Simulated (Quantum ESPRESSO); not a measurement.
# Monolayer H-WS2: surface electronic structure, part 9 of 14

Wanted: the bands by layer, the work function or ionisation potential, and valence spectra of monolayer H-WS2.

What experiments report for this system:
- Spin–orbit splitting, valence band splitting at K: 0.42 eV (k-resolved PEEM (microARPES), EDC fits; transferred single layer on hBN flake, annealed in UHV). “Imaging microscopic electronic contrasts at the interface of single-layer WS2 with oxide and boron nitride substrates”, 2019, arxiv:1903.10400.
- Band energy, valence band maximum at K above the local valence band maximum at Gamma: 0.2 eV (k-resolved PEEM (microARPES), EDC fits; transferred single layer; same offset found on SiO2, TiO2 and hBN; one value quoted for all three substrates (hBN, SiO2, TiO2); bands strongly broadened on the oxides). “Imaging microscopic electronic contrasts at the interface of single-layer WS2 with oxide and boron nitride substrates”, 2019, arxiv:1903.10400.
- Band energy, top valence band at Gamma, binding energy below Fermi level: 1.91 eV (nanoARPES, EDC fit; single-layer region of CVD island on bilayer graphene/SiC; 300 K; Additional peak between bilayer WS2 bands, attributed to a single-layer region; energy relative to Fermi level depends on substrate and doping). “Nanoscale patterning of quasiparticle band alignment”, 2019, arxiv:1903.05345.

Quantum ESPRESSO 7.5; DFT, PBEsol, plane waves, ultrasoft GBRV pseudopotentials, scalar-relativistic (the session's first sound run).

So far, gap on the k-mesh (eV): step 2 (the crystal that the slab is cut from) 1.45; step 3 (relaxation) 1.97; step 8 (with spin–orbit coupling: self-consistent run) 1.63.

### 11. Before relaxation: self-consistent run

This step: DFT, PBEsol, plane waves, ultrasoft GBRV pseudopotentials, scalar-relativistic (Quantum ESPRESSO 7.5).

The unrelaxed cell shows how much of the result comes from relaxation.

Contents of scf.in:

```
&control
  calculation = 'scf'
  prefix = 'pes'
  outdir = './tmp'
  pseudo_dir = './pp'
  tprnfor = .true.
/
&system
  ibrav = 0
  nat = 3
  ntyp = 2
  ecutwfc = 40.0
  ecutrho = 200.0
  occupations = 'smearing'
  nbnd = 21
  smearing = 'fd'
  degauss = 0.00147
/
&electrons
  conv_thr = 1.8e-08
  mixing_beta = 0.3
  electron_maxstep = 120
  mixing_mode = 'local-TF'
/
ATOMIC_SPECIES
S 32.0600 s_pbesol_v1.4.uspp.F.UPF
W 183.8400 w_pbesol_v1.2.uspp.F.UPF
CELL_PARAMETERS angstrom
 3.183208560 0.000000000 0.000000000
 -1.591604280 2.756739479 0.000000000
 0.000000000 0.000000000 18.118171628
ATOMIC_POSITIONS crystal
S 0.333333333 0.666666667 0.586050946
W 0.666666667 0.333333333 0.499993886
S 0.333333333 0.666666667 0.413949054
K_POINTS automatic
12 12 1 0 0 0
```

Launch:

```sh
OMP_NUM_THREADS=1 mpirun -n 4 pw.x -nk 4 -in scf.in > scf.out
```

The program printed:

```text
[banner, memory and clock lines left out]
Program PWSCF v.7.5 starts

          URL

     Message from routine setup:
     using ibrav=0 with symmetry is DISCOURAGED, use correct ibrav instead

     G-vector sticks info

     bravais-lattice index     =            0
     lattice parameter (alat)  =       6.0154  a.u.
     unit-cell volume          =    1072.9310 (a.u.)^3
     number of atoms/cell      =            3
     number of atomic types    =            2
     number of electrons       =        26.00
     number of Kohn-Sham states=           21
     kinetic-energy cutoff     =      40.0000  Ry
     charge density cutoff     =     200.0000  Ry
     scf convergence threshold =      1.8E-08
     mixing beta               =       0.3000
     number of iterations used =            8  local-TF  mixing
     Exchange-correlation= SLA  PW   PSX  PSC
                           (   1   4  10   8   0   0   0)

     celldm(1)=   6.015392  celldm(2)=   0.000000  celldm(3)=   0.000000
     celldm(4)=   0.000000  celldm(5)=   0.000000  celldm(6)=   0.000000

     crystal axes: (cart. coord. in units of alat)
               a(1) = (   1.000000   0.000000   0.000000 )
               a(2) = (  -0.500000   0.866025   0.000000 )
               a(3) = (   0.000000   0.000000   5.691795 )

     reciprocal axes: (cart. coord. in units 2 pi/alat)
               b(1) = (  1.000000  0.577350 -0.000000 )
               b(2) = (  0.000000  1.154701  0.000000 )
               b(3) = (  0.000000 -0.000000  0.175691 )

     PseudoPot. # 1 for S  read from file:
     ./pp/s_pbesol_v1.4.uspp.F.UPF
     Pseudo is Ultrasoft + core correction, Zval =  6.0
     Generated by new atomic code, or converted to UPF format
     Using radial grid of  907 points,  6 beta functions with:
                l(1) =   0
                l(2) =   0
                l(3) =   1
                l(4) =   1
                l(5) =   2
                l(6) =   2
     Q(r) pseudized with  8 coefficients,  rinner =    1.300   1.300   1.300
                                                       1.300   1.300

     PseudoPot. # 2 for W  read from file:
     ./pp/w_pbesol_v1.2.uspp.F.UPF
     Pseudo is Ultrasoft + core correction, Zval = 14.0
     Generated by new atomic code, or converted to UPF format
     Using radial grid of  923 points,  8 beta functions with:
                l(1) =   0
                l(2) =   0
                l(3) =   0
                l(4) =   1
                l(5) =   1
                l(6) =   2
                l(7) =   2
                l(8) =   3
     Q(r) pseudized with  6 coefficients,  rinner =    1.350   1.350   1.350
                                                       1.350   1.350   1.350
                                                       1.350

     atomic species   valence    mass     pseudopotential
     S                 6.00    32.06000     S ( 1.00)
     W                14.00   183.84000     W ( 1.00)

      6 Sym. Ops. (no inversion) found

   Cartesian axes

     site n.     atom                  positions (alat units)
         1        S      tau(   1) = (  -0.0000000   0.5773503   3.3356820  )
         2        W      tau(   2) = (   0.5000000   0.2886751   2.8458629  )
         3        S      tau(   3) = (  -0.0000000   0.5773503   2.3561133  )

     number of k points=    19  Fermi-Dirac smearing, width (Ry)=  0.0015
                       cart. coord. in units 2pi/alat
        k(    1) = (   0.0000000   0.0000000   0.0000000), wk =   0.0138889
        k(    2) = (   0.0000000   0.0962250   0.0000000), wk =   0.0833333
        k(    3) = (   0.0000000   0.1924501   0.0000000), wk =   0.0833333
        k(    4) = (   0.0000000   0.2886751   0.0000000), wk =   0.0833333
        k(    5) = (   0.0000000   0.3849002   0.0000000), wk =   0.0833333
        k(    6) = (   0.0000000   0.4811252   0.0000000), wk =   0.0833333
        k(    7) = (   0.0000000  -0.5773503   0.0000000), wk =   0.0416667
        k(    8) = (   0.0833333   0.1443376   0.0000000), wk =   0.0833333
        k(    9) = (   0.0833333   0.2405626   0.0000000), wk =   0.1666667
        k(   10) = (   0.0833333   0.3367877   0.0000000), wk =   0.1666667
        k(   11) = (   0.0833333   0.4330127   0.0000000), wk =   0.1666667
        k(   12) = (   0.0833333   0.5292377   0.0000000), wk =   0.1666667
        k(   13) = (   0.1666667   0.2886751   0.0000000), wk =   0.0833333
        k(   14) = (   0.1666667   0.3849002   0.0000000), wk =   0.1666667
        k(   15) = (   0.1666667   0.4811252   0.0000000), wk =   0.1666667
        k(   16) = (   0.1666667   0.5773503   0.0000000), wk =   0.0833333
        k(   17) = (   0.2500000   0.4330127   0.0000000), wk =   0.0833333
        k(   18) = (   0.2500000   0.5292377   0.0000000), wk =   0.1666667
        k(   19) = (   0.3333333   0.5773503   0.0000000), wk =   0.0277778

     Dense  grid:    51293 G-vectors     FFT dimensions: (  27,  27, 160)

     Smooth grid:    36545 G-vectors     FFT dimensions: (  25,  25, 144)

     Initial potential from superposition of free atoms

     starting charge      25.8996, renormalised to      26.0000

     negative rho (up, down):  6.515E-02 0.000E+00
     Starting wfcs are   21 randomized atomic wfcs

     per-process dynamical memory:    51.0 Mb

     Self-consistent Calculation

     iteration #  1     ecut=    40.00 Ry     beta= 0.30
     Davidson diagonalization with overlap
     ethr =  1.00E-02,  avg # of iterations =  7.6

     Threshold (ethr) on eigenvalues was too large:
     Diagonalizing with lowered threshold

     Davidson diagonalization with overlap
     ethr =  3.23E-04,  avg # of iterations =  4.1

     negative rho (up, down):  6.484E-02 0.000E+00

     total energy              =    -207.27588900 Ry
     estimated scf accuracy    <       0.09497580 Ry

     iteration #  2     ecut=    40.00 Ry     beta= 0.30
     Davidson diagonalization with overlap
     ethr =  3.65E-04,  avg # of iterations =  1.0

     negative rho (up, down):  6.543E-02 0.000E+00

     total energy              =    -207.25252428 Ry
     estimated scf accuracy    <       0.05750073 Ry

     iteration #  3     ecut=    40.00 Ry     beta= 0.30
     Davidson diagonalization with overlap
     ethr =  2.21E-04,  avg # of iterations =  2.4

     negative rho (up, down):  6.724E-02 0.000E+00

     total energy              =    -207.25898812 Ry
     estimated scf accuracy    <       0.01248630 Ry

     iteration #  4     ecut=    40.00 Ry     beta= 0.30
     Davidson diagonalization with overlap
     ethr =  4.80E-05,  avg # of iterations =  4.8

[...]
estimated scf accuracy    <       0.00111585 Ry

     iteration #  6     ecut=    40.00 Ry     beta= 0.30
     Davidson diagonalization with overlap
     ethr =  4.29E-06,  avg # of iterations =  6.7

     negative rho (up, down):  6.736E-02 0.000E+00

     total energy              =    -207.25816768 Ry
     estimated scf accuracy    <       0.00083953 Ry

     iteration #  7     ecut=    40.00 Ry     beta= 0.30
     Davidson diagonalization with overlap
     ethr =  3.23E-06,  avg # of iterations =  2.4

     negative rho (up, down):  6.782E-02 0.000E+00

     total energy              =    -207.25823127 Ry
     estimated scf accuracy    <       0.00029492 Ry

     iteration #  8     ecut=    40.00 Ry     beta= 0.30
     Davidson diagonalization with overlap
     ethr =  1.13E-06,  avg # of iterations =  5.2

     negative rho (up, down):  6.791E-02 0.000E+00

     total energy              =    -207.25819354 Ry
     estimated scf accuracy    <       0.00021409 Ry

     iteration #  9     ecut=    40.00 Ry     beta= 0.30
     Davidson diagonalization with overlap
     ethr =  8.23E-07,  avg # of iterations =  2.0

     negative rho (up, down):  6.824E-02 0.000E+00

     total energy              =    -207.25828552 Ry
     estimated scf accuracy    <       0.00003992 Ry

     iteration # 10     ecut=    40.00 Ry     beta= 0.30
     Davidson diagonalization with overlap
     ethr =  1.54E-07,  avg # of iterations =  5.1

     negative rho (up, down):  6.809E-02 0.000E+00

     total energy              =    -207.25829144 Ry
     estimated scf accuracy    <       0.00000356 Ry

     iteration # 11     ecut=    40.00 Ry     beta= 0.30
     Davidson diagonalization with overlap
     ethr =  1.37E-08,  avg # of iterations =  3.9

     negative rho (up, down):  6.788E-02 0.000E+00

     total energy              =    -207.25829291 Ry
     estimated scf accuracy    <       0.00000106 Ry

     iteration # 12     ecut=    40.00 Ry     beta= 0.30
     Davidson diagonalization with overlap
     ethr =  4.09E-09,  avg # of iterations =  2.4

     negative rho (up, down):  6.794E-02 0.000E+00

     total energy              =    -207.25829313 Ry
     estimated scf accuracy    <       0.00000009 Ry

     iteration # 13     ecut=    40.00 Ry     beta= 0.30
     Davidson diagonalization with overlap
     ethr =  3.30E-10,  avg # of iterations =  3.8

     negative rho (up, down):  6.793E-02 0.000E+00

     total energy              =    -207.25829317 Ry
     estimated scf accuracy    <       0.00000002 Ry

     iteration # 14     ecut=    40.00 Ry     beta= 0.30
     Davidson diagonalization with overlap
     ethr =  7.12E-11,  avg # of iterations =  3.3

     negative rho (up, down):  6.793E-02 0.000E+00

     End of self-consistent calculation

          k = 0.0000 0.0000 0.0000 (  4521 PWs)   bands (ev):

   -74.1320 -38.3747 -38.2176 -38.2176 -14.9214 -13.2282  -6.5138  -3.0518
    -3.0518  -2.2063  -1.7950  -1.7950  -0.1483   2.7434   2.7434   2.9464
     2.9464   4.7627   5.2012   5.2729   6.1359

          k = 0.0000 0.0962 0.0000 (  4527 PWs)   bands (ev):

   -74.1309 -38.3705 -38.2408 -38.2230 -14.8058 -13.1868  -6.3772  -3.3493
    -2.9383  -2.6483  -1.9754  -1.5491  -0.2110   2.6377   2.6637   2.8400
     2.9609   5.0178   5.4100   5.5866   6.3396

          k = 0.0000 0.1925 0.0000 (  4551 PWs)   bands (ev):

   -74.1279 -38.3593 -38.3038 -38.2377 -14.4768 -13.0693  -6.0103  -4.0349
    -3.3148  -2.6245  -2.3960  -1.5124  -0.4885   2.2627   2.6084   2.6478
     3.4622   5.4686   5.8079   6.3485   7.1265

          k = 0.0000 0.2887 0.0000 (  4554 PWs)   bands (ev):

   -74.1237 -38.3881 -38.3437 -38.2576 -13.9879 -12.8967  -5.6567  -4.6686
    -4.0137  -2.8625  -2.1942  -1.7508  -0.9989   2.2094   2.4251   3.0086
     3.9844   6.0872   6.4243   6.8755   7.7086

          k = 0.0000 0.3849 0.0000 (  4574 PWs)   bands (ev):

   -74.1195 -38.4715 -38.3282 -38.2775 -13.4349 -12.7069  -5.9662  -4.6595
    -4.6530  -3.2521  -2.0130  -1.7813  -1.3528   2.4221   2.4732   3.4898
     4.3635   6.4595   7.0592   7.0825   7.7926

          k = 0.0000 0.4811 0.0000 (  4596 PWs)   bands (ev):

   -74.1164 -38.5320 -38.3170 -38.2918 -12.9686 -12.5543  -6.4644  -5.1266
    -4.5635  -3.5040  -2.1729  -1.5103  -1.2435   2.5819   2.8754   3.8043
     4.5672   5.5192   7.3394   7.4951   8.5573

          k = 0.0000-0.5774 0.0000 (  4580 PWs)   bands (ev):

   -74.1153 -38.5538 -38.3126 -38.2969 -12.7791 -12.4950  -6.6707  -5.2980
    -4.5790  -3.5906  -2.2229  -1.4216  -1.0728   2.6884   3.1541   3.8896
     4.6284   4.8917   7.4278   7.7393   8.9722

          k = 0.0833 0.1443 0.0000 (  4554 PWs)   bands (ev):

   -74.1288 -38.3630 -38.2830 -38.2342 -14.5834 -13.1072  -6.1218  -3.8303
    -3.0864  -2.7357  -2.3948  -1.3920  -0.3802   2.3452   2.5437   2.6566
     3.3646   5.3368   5.6786   6.1910   6.8549

          k = 0.0833 0.2406 0.0000 (  4567 PWs)   bands (ev):

[...]
3.9285   5.8729   6.1942   6.7983   7.7925

          k = 0.0833 0.3368 0.0000 (  4562 PWs)   bands (ev):

[...]
4.3689   6.5712   6.8847   7.2197   7.7021

          k = 0.0833 0.4330 0.0000 (  4591 PWs)   bands (ev):

[...]
4.5185   6.2588   7.4014   7.5010   8.2563

          k = 0.0833 0.5292 0.0000 (  4608 PWs)   bands (ev):

[...]
4.3718   5.2660   7.8813   7.9100   8.9257

          k = 0.1667 0.2887 0.0000 (  4580 PWs)   bands (ev):

[...]
4.4464   6.5170   6.8093   7.4367   7.8846

          k = 0.1667 0.3849 0.0000 (  4577 PWs)   bands (ev):

[...]
4.7257   7.0631   7.4088   7.5629   8.1620

          k = 0.1667 0.4811 0.0000 (  4600 PWs)   bands (ev):

[...]
4.7215   6.1060   8.0640   8.3024   8.8769

          k = 0.1667 0.5774 0.0000 (  4610 PWs)   bands (ev):

   -74.1143 -38.5267 -38.3499 -38.3092 -12.6359 -12.4178  -6.2643  -5.6064
    -4.4650  -3.5890  -2.9540  -2.2391  -0.5939   2.3659   3.4244   3.7037
     4.6450   5.5415   8.4163   9.0223   9.0679

          k = 0.2500 0.4330 0.0000 (  4604 PWs)   bands (ev):

   -74.1153 -38.4920 -38.3614 -38.3127 -12.8101 -12.4685  -5.8946  -5.4409
    -4.2868  -3.6800  -3.4861  -2.0127  -0.7599   2.3008   3.1238   3.2876
     4.9886   6.7128   7.8408   8.3262   8.5942

          k = 0.2500 0.5292 0.0000 (  4628 PWs)   bands (ev):

   -74.1138 -38.4965 -38.3953 -38.3070 -12.5531 -12.3704  -5.8513  -5.7991
    -4.4002  -3.7879  -3.5109  -2.3120  -0.4157   1.9941   3.3254   3.6332
     5.1677   6.2008   7.5431   8.9424   9.4706

          k = 0.3333 0.5774 0.0000 (  4614 PWs)   bands (ev):

   -74.1132 -38.4701 -38.4357 -38.3046 -12.4598 -12.3286  -5.9530  -5.5356
    -4.6710  -4.0364  -3.3856  -2.4677  -0.1567   1.6263   3.2181   3.9315
     5.4124   6.4905   6.8727   9.1318  10.1935

     the Fermi energy is     1.1267 ev

!    total energy              =    -207.25829317 Ry
     estimated scf accuracy    <          4.5E-09 Ry
     smearing contrib. (-TS)   =      -0.00000000 Ry
     internal energy E=F+TS    =    -207.25829317 Ry

     The total energy is F=E-TS. E is the sum of the following terms:
     one-electron contribution =    -958.17846897 Ry
     hartree contribution      =     479.21506733 Ry
     xc contribution           =     -57.78843825 Ry
     ewald contribution        =     329.49354672 Ry

     convergence has been achieved in  14 iterations

     negative rho (up, down):  6.793E-02 0.000E+00

     Forces acting on atoms (cartesian axes, Ry/au):

     atom    1 type  1   force =     0.00000000    0.00000000   -0.00341663
     atom    2 type  2   force =     0.00000000   -0.00000000    0.00014228
     atom    3 type  1   force =     0.00000000    0.00000000    0.00327436

     Total force =     0.004734     Total SCF correction =     0.000038

     XML data file, charge density, pseudopotentials, collected wavefunctions

                                        0.00s GPU  (     355 calls)
```

The job ended after 15 s (4 MPI ranks of Intel Xeon 6975P-C (Granite Rapids), shared host).

Numbers from this step:

* free energy: -2819.8927 eV
* Fermi energy: 1.127 eV
* gap on the k-mesh: 1.775 eV

For the gap on the k-mesh, step 2 gave 1.45 eV; this run, with 3 atoms, gives 1.77 eV.

### 12. Before relaxation: planar potential

pp.x writes the bare plus Hartree potential and average.x takes its planar mean, whose flat part in the vacuum is the vacuum level.

Contents of pp.in:

```
&inputpp
  prefix = 'pes'
  outdir = './tmp'
  filplot = 'v.dat'
  plot_num = 11
/
```

Contents of average.in:

```
1
v.dat
1.0
400
3
3.779
```

Launch:

```sh
OMP_NUM_THREADS=1 pp.x -in pp.in > pp.out
OMP_NUM_THREADS=1 average.x < average.in > average.out
```

The program printed:

```text
[banner, memory and clock lines left out]
Program POST-PROC v.7.5 starts

          URL

     ./tmp/pes.save/

     IMPORTANT: XC functional enforced from input :
     Exchange-correlation= PBESOL
                           (   1   4  10   8   0   0   0)
     Any further DFT definition will be discarded
     Please, verify this is what you really want

     G-vector sticks info

     negative rho (up, down):  6.793E-02 0.000E+00

     Calling punch_plot, plot_num =  11
     Writing data to file  v.dat
     Message from routine chdens:
     namelist plot not found or invalid, exiting
```

Wall time 3.1 s (1 MPI rank).

Numbers from this step:

```
ionisation potential, upper face                                    : 5.771 eV
upper vacuum level less the lowest empty level (Kohn–Sham affinity) : 3.996 eV
ionisation potential, lower face                                    : 5.771 eV
```

From the valence-band maximum. Planar mean, electrostatic potential against z:

```csv
z (Å),"planar mean, electrostatic potential (eV)"
0,5.77
1,5.77
2,5.77
3,5.77
4,5.77
5,5.75
6,5.33
7,-4.25
8,-7.74
9,-12.0
10,-6.48
11,-7.39
12,5.13
13,5.74
14,5.77
15,5.77
16,5.77
17,5.77
18,5.77
```

(Continued in part 10 of 14.)

[Logs are printed without paths, hosts, clocks, repeated set-up lines and the standing remarks that a program may print on its own settings, such as how far it seeks lower states.]

[Hosts, paths, dates, database ids (printed as entryN), source tags and the programs' standing remarks are cut or masked in the printed files.]

[Maps of the electrostatic potential energy from the unnamed code leave out the sawtooth potential of an applied field or a dipole correction, so their vacuum need not be flat; work functions include it.]
